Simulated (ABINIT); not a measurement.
**PbI2 (P-3m1): G0W0 with ABINIT, start to end**

Wanted: ground state, empty states, screening and self-energy for PbI2 (P-3m1).

Method: PBE and many-body steps on it, plane waves, in ABINIT 10.8.3.

Most raw output is cut from this account.

## (1) The starting structure

The structure is trigonal, space group P-3m1 (No. 164). The conventional cell has a = 4.555 Å, b = 4.555 Å, c = 6.977 Å, α = 90.00°, β = 90.00°, γ = 120.00°. Pb has 6 I at 3.21 Å nearest. I has 3 Pb at 3.21 Å nearest. Farther neighbours and most contacts between anions are not listed.

Structure file:

```cif
data_structure
_symmetry_space_group_name_H-M 'P-3m1'
_symmetry_Int_Tables_number 164
_cell_length_a 4.5550
_cell_length_b 4.5550
_cell_length_c 6.9770
_cell_angle_alpha 90.000
_cell_angle_beta 90.000
_cell_angle_gamma 120.000
_cell_volume 125.36
loop_
_atom_site_label
_atom_site_type_symbol
_atom_site_symmetry_multiplicity
_atom_site_Wyckoff_symbol
_atom_site_fract_x
_atom_site_fract_y
_atom_site_fract_z
_atom_site_occupancy
Pb1 Pb 1 a 0.00000 0.00000 0.00000 1
I1 I 2 d 0.33333 0.66667 0.26500 1
```

The cell and positions come from the Crystallography Open Database and are kept as given unless a step says otherwise.

## (2) Ground state

This step: ABINIT 10.8.3; DFT, PBE with spin-orbit coupling, plane waves, norm-conserving pseudopotentials.

The ground-state density comes first.

Input file run.abi:

```
acell 3*1.0 Angstrom
rprim 
  4.554999999978 0.000000000005 0.000000000000
  -2.277499999993 3.944745714217 0.000000000000
  0.000000000000 0.000000000000 6.977000000000
ntypat 2
znucl 82 53
natom 3
typat 1 2 2
xred 
  0.000000000000 0.000000000000 0.000000000000
  0.333333333333 0.666666666667 0.265000000000
  0.666666666667 0.333333333333 0.735000000000
pp_dirpath "pseudos"
pseudos "Pb.upf, I.upf"
ecut 31
nspinor 2
ngkpt 3 3 4
nshiftk 1
shiftk 0 0 0
kptopt 1
chksymbreak 0
nband 38
occopt 1
tolvrs 1e-10
nstep 60
prtwf 0
optforces 0
optstress 0
indata_prefix "in"
outdata_prefix "out"
tmpdata_prefix "tmp"
```

Run with:

```console
> OMP_NUM_THREADS=1 mpirun -n 4 abinit run.abi > log
```

It took 1.9 min on 4 MPI ranks of Arm Neoverse V1, shared host; peak memory 0.47 GiB; 7.8 min of CPU time.

This step gave:

- total energy: -2617.5581 eV
- gap: 1.430 eV
- k of the valence top: 0, 0, 0.5
- k of the conduction bottom: 0, 0, 0.5
- least direct gap: 1.430 eV

The gap is direct, at (0.000, 0.000, 0.500).

## (3) Bands along the symmetry lines

The cheap functional maps the bands first; the places of the edges decide which points the dearer methods must see.

Input file run.abi:

```
acell 3*1.0 Angstrom
rprim 
  4.554999999978 0.000000000005 0.000000000000
  -2.277499999993 3.944745714217 0.000000000000
  0.000000000000 0.000000000000 6.977000000000
ntypat 2
znucl 82 53
natom 3
typat 1 2 2
xred 
  0.000000000000 0.000000000000 0.000000000000
  0.333333333333 0.666666666667 0.265000000000
  0.666666666667 0.333333333333 0.735000000000
pp_dirpath "pseudos"
pseudos "Pb.upf, I.upf"
ecut 31
nspinor 2
iscf -2
irdden 1
kptopt 0
nkpt 39
kpt 
  0.00000000 0.00000000 0.00000000
  0.12500000 0.00000000 0.00000000
  0.25000000 0.00000000 0.00000000
  0.37500000 0.00000000 0.00000000
  0.50000000 0.00000000 0.00000000
  0.45833333 0.08333333 0.00000000
  0.41666666 0.16666666 0.00000000
  0.37500000 0.25000000 0.00000000
  0.33333333 0.33333333 0.00000000
  0.25000000 0.25000000 0.00000000
  0.16666666 0.16666666 0.00000000
  0.08333333 0.08333333 0.00000000
  0.00000000 0.00000000 0.00000000
  0.00000000 0.00000000 0.12500000
  0.00000000 0.00000000 0.25000000
  0.00000000 0.00000000 0.37500000
  0.00000000 0.00000000 0.50000000
  0.12500000 0.00000000 0.50000000
  0.25000000 0.00000000 0.50000000
  0.37500000 0.00000000 0.50000000
  0.50000000 0.00000000 0.50000000
  0.45833333 0.08333333 0.50000000
  0.41666666 0.16666666 0.50000000
  0.37500000 0.25000000 0.50000000
  0.33333333 0.33333333 0.50000000
  0.25000000 0.25000000 0.50000000
  0.16666666 0.16666666 0.50000000
  0.08333333 0.08333333 0.50000000
  0.00000000 0.00000000 0.50000000
  0.50000000 0.00000000 0.50000000
  0.50000000 0.00000000 0.37500000
  0.50000000 0.00000000 0.25000000
  0.50000000 0.00000000 0.12500000
  0.50000000 -0.00000000 0.00000000
  0.33333333 0.33333333 0.50000000
  0.33333333 0.33333333 0.37500000
  0.33333333 0.33333333 0.25000000
  0.33333333 0.33333333 0.12500000
  0.33333333 0.33333333 0.00000000
istwfk *1
nband 44
nbdbuf 6
tolwfr 1e-08
nstep 40
prtwf 0
prtvol 0
indata_prefix "in"
outdata_prefix "out"
tmpdata_prefix "tmp"
```

The job ended after 2.7 min (4 MPI ranks; peak memory 0.68 GiB).

Numbers from this step:

- gap: 1.430 eV
- k of the valence top: 0, 0, 0.5
- k of the conduction bottom: 0, 0, 0.5
- least direct gap: 1.430 eV

The gap is 1.430 eV, as in the run before at this level.

The electronic bands at the labelled points (eV, zero at the top of the highest filled band):

```
    point  band 25  band 26  band 27  band 28  band 29  band 30  band 31  band 32
        Γ    -0.79    -0.79    -0.60    -0.60     1.61     1.61     3.09     3.09
  halfway    -0.66    -0.66    -0.24    -0.24     2.17     2.17     3.47     3.47
        M    -0.95    -0.95    -0.37    -0.37     2.34     2.34     3.66     3.66
  halfway    -1.31    -1.31    -0.59    -0.59     2.97     2.97     3.99     3.99
        K    -1.71    -1.71    -0.78    -0.78     3.44     3.44     4.43     4.43
  halfway    -0.85    -0.85    -0.31    -0.31     2.51     2.51     3.59     3.59
        Γ    -0.79    -0.79    -0.60    -0.60     1.61     1.61     3.09     3.09
  halfway    -0.66    -0.66    -0.24    -0.24     1.52     1.52     2.98     2.98
        A    -0.60    -0.60     0.00     0.00     1.43     1.43     2.88     2.88
  halfway    -1.04    -1.04    -0.49    -0.49     2.43     2.43     3.74     3.74
        L    -1.14    -1.14    -0.66    -0.66     2.64     2.64     3.55     3.55
  halfway    -0.94    -0.94    -0.42    -0.42     2.65     2.65     3.61     3.61
        H    -0.88    -0.88    -0.14    -0.14     2.57     2.57     3.52     3.52
  halfway    -1.02    -1.02    -0.32    -0.32     2.48     2.48     3.88     3.88
        A    -0.60    -0.60     0.00     0.00     1.43     1.43     2.88     2.88
jump to L    -1.14    -1.14    -0.66    -0.66     2.64     2.64     3.55     3.55
  halfway    -0.92    -0.92    -0.69    -0.69     2.54     2.54     3.77     3.77
        M    -0.95    -0.95    -0.37    -0.37     2.34     2.34     3.66     3.66
jump to H    -0.88    -0.88    -0.14    -0.14     2.57     2.57     3.52     3.52
  halfway    -1.27    -1.27    -0.46    -0.46     3.02     3.02     3.96     3.96
        K    -1.71    -1.71    -0.78    -0.78     3.44     3.44     4.43     4.43
```

## (4) Empty states on the mesh, 3×3×2 mesh, 216 bands

The sums over transitions need many empty states on a uniform mesh; this step solves for them.

Input file run.abi:

```
acell 3*1.0 Angstrom
rprim 
  4.554999999978 0.000000000005 0.000000000000
  -2.277499999993 3.944745714217 0.000000000000
  0.000000000000 0.000000000000 6.977000000000
ntypat 2
znucl 82 53
natom 3
typat 1 2 2
xred 
  0.000000000000 0.000000000000 0.000000000000
  0.333333333333 0.666666666667 0.265000000000
  0.666666666667 0.333333333333 0.735000000000
pp_dirpath "pseudos"
pseudos "Pb.upf, I.upf"
ecut 31
nspinor 2
ngkpt 3 3 2
nshiftk 1
shiftk 0 0 0
kptopt 1
chksymbreak 0
iscf -2
irdden 1
istwfk *1
nband 216
nbdbuf 18
tolwfr 1e-09
nstep 60
prtvol 0
indata_prefix "in"
outdata_prefix "out"
tmpdata_prefix "tmp"
```

Run time: 7 min. Hardware: 4 MPI ranks; peak memory 0.61 GiB.

Numbers from this step:

* gap: 1.430 eV
* k of the valence top: 0, 0, 0.5
* k of the conduction bottom: 0, 0, 0.5
* least direct gap: 1.430 eV
* k points computed: 6
* lowest point of the top converged band, above the valence top: 39.13 eV

On this mesh the gap is 1.430 eV.

## (5) Screening, 3×3×2 mesh, 198 bands, screening to 98 eV

The RPA dielectric matrix is built and inverted for each q.

This step: RPA screening on PBE with spin-orbit coupling, plane waves, norm-conserving pseudopotentials.

Changes to run.abi since step 4:

```diff
@@ -22,10 +22,11 @@
 chksymbreak 0
-iscf -2
-irdden 1
 istwfk *1
-nband 216
-nbdbuf 18
-tolwfr 1e-09
-nstep 60
-prtvol 0
+occopt 1
+irdwfk 1
+optdriver 3
+nband 198
+ecuteps 3.6
+inclvkb 0
+awtr 1
+symchi 1
 indata_prefix "in"
```

The job ended after 1.8 min (4 MPI ranks; peak memory 2.1 GiB; 7.3 min of CPU time).

This step gave:

```yaml
eps_infinity_with_local_fields_on_this_mesh_along_the_program_s_q_direction: 6.226
the_same_without_local_fields: 7.418
plasma_frequency: 17.55 eV
plane_waves_in_the_screening_matrix: 287
```

Local fields lower ε∞ by 16 %. On a Γ-centred mesh this coarse the value itself is usually too large, while a short band sum pulls it down.

## (6) Self-energy, 3×3×2 mesh, 198 bands, screening to 98 eV

The self-energy is evaluated for the states that the input lists, and the levels follow from it, in one-shot runs by the linearised quasiparticle equation.

This step: G0W0 on PBE with spin-orbit coupling, plane waves, norm-conserving pseudopotentials.

Changes to run.abi since step 5:

```diff
@@ -25,8 +25,17 @@
 irdwfk 1
-optdriver 3
+optdriver 4
 nband 198
+gwcalctyp 0
+ecutsigx 31
+symsigma 0
+nkptgw 2
+kptgw 
+  0.0000000000 0.0000000000 0.5000000000
+  0.0000000000 0.0000000000 0.0000000000
+bdgw 
+  25 32
+  25 32
 ecuteps 3.6
-inclvkb 0
-awtr 1
-symchi 1
+irdscr 1
+ppmodel 1
 indata_prefix "in"
```

Elapsed: 2.2 min, on 4 MPI ranks; peak memory 1.8 GiB.

Numbers from this step:

```yaml
g0w0_gap_on_the_points_computed: 1.975 eV
starting_gap_on_the_mesh: 1.430 eV
k_of_the_valence_top: 0, 0, 0.5
k_of_the_conduction_bottom: 0, 0, 0.5
z_at_the_valence_top: 0.778
z_at_the_conduction_bottom: 0.795
least_direct_g0w0_gap_on_the_computed_points: 1.975 eV
```

The gap on the mesh goes from 1.43 eV to 1.98 eV, a correction of +0.55 eV.

Limits: finite bands, cutoff and mesh; exchange with frozen shells missing; screening head approximate; coarse k mesh. v1 is the top filled band, c1 the lowest empty one. The levels before and after the correction (eV, zero at the valence-band top of each column):

```
           conduction bottom  valence top
Kohn-Sham               1.43         0.00
     G0W0               1.98         0.00
```

```
                     level  energy (eV)
Kohn-Sham  (0 0 0.5) v4-v3       -0.599
Kohn-Sham  (0 0 0.5) v2-v1        0.000
Kohn-Sham  (0 0 0.5) c1-c2        1.430
Kohn-Sham  (0 0 0.5) c3-c4        2.877
     G0W0  (0 0 0.5) v4-v3       -0.641
     G0W0  (0 0 0.5) v2-v1        0.000
     G0W0  (0 0 0.5) c1-c2        1.975
     G0W0  (0 0 0.5) c3-c4        3.377
```

## (7) Where the time went

Times are wall times on 4 MPI ranks of Arm Neoverse V1, shared host, good to a factor of about two.

```
                          step     time  share  memory (GiB)
                  ground state  1.9 min   12 %          0.47
bands along the symmetry lines  2.7 min   17 %          0.68
      empty states on the mesh    7 min   45 %          0.61
                     screening  1.8 min   12 %           2.1
                   self-energy  2.2 min   14 %           1.8
```

## (8) What came out

```yaml
pbe_gap: 1.43 eV, direct
g0w0_gap_on_the_mesh: 1.98 eV
gw_settings: 3×3×2 mesh, 198 bands, screening to 98 eV, Godby-Needs plasmon pole
known_limits: not at the basis limit; exchange with frozen shells missing; screening head approximate; coarse k mesh
```

G0W0 moves the gap on the mesh from 1.43 eV to 1.98 eV (+0.55 eV), with Z of 0.78 and 0.80 at the edges. Local fields lower the RPA ε∞ on this mesh from 7.42 to 6.23; a Γ-centred mesh this coarse tends to raise both, most where the direct gap is narrow, while a short band sum lowers them. Only 2 of the mesh's irreducible points were corrected, so a valley elsewhere could overtake. The dearest step here is «empty states on the mesh». Bands and cutoff are finite, so the gap is not at the basis limit. The miss can reach some tenths of an eV and take either sign; the mesh is an error of its own. In the G0W0 run levels were corrected at 2 k points alone, so a gap called «on the mesh» is the least over those, and an edge elsewhere would be missed. The 3×3×2 mesh is coarse for this cell, which bears on the long-range parts of exchange and screening. The norm-conserving file of at least one element keeps a d shell over frozen s and p shells of the same row. Exchange with those shells is missing from the self-energy, an error of 0.3 to 0.9 eV in cases checked, whose sign depends on which edge lies on those atoms. The long-wavelength limit of the screening leaves out the non-local commutator, which shifts ε∞.

[Paths, hosts, dates, memory and timing lines, banners, echoed tables and standing remarks are left out of the program output.]

[Logs are printed without paths, hosts, clocks, repeated set-up lines and the standing remarks that a program may print on its own settings, such as how far it seeks lower states.]

[Runs of the session that timed out or met a known fault of the program may be left out.]

[Hosts, paths, dates, database ids (printed as entryN), source tags and the programs' standing remarks are cut or masked in the printed files.]

[G0W0 gaps are taken among the corrected bands and points alone; a level outside them can change the order at an edge.]

[Where the unnamed code stands beside ABINIT at settings called matched, ABINIT's density can come from a denser mesh and the files from another edition; pairs whose starting gaps differed by over 0.03 eV were left out, so agreement reads better than it is.]
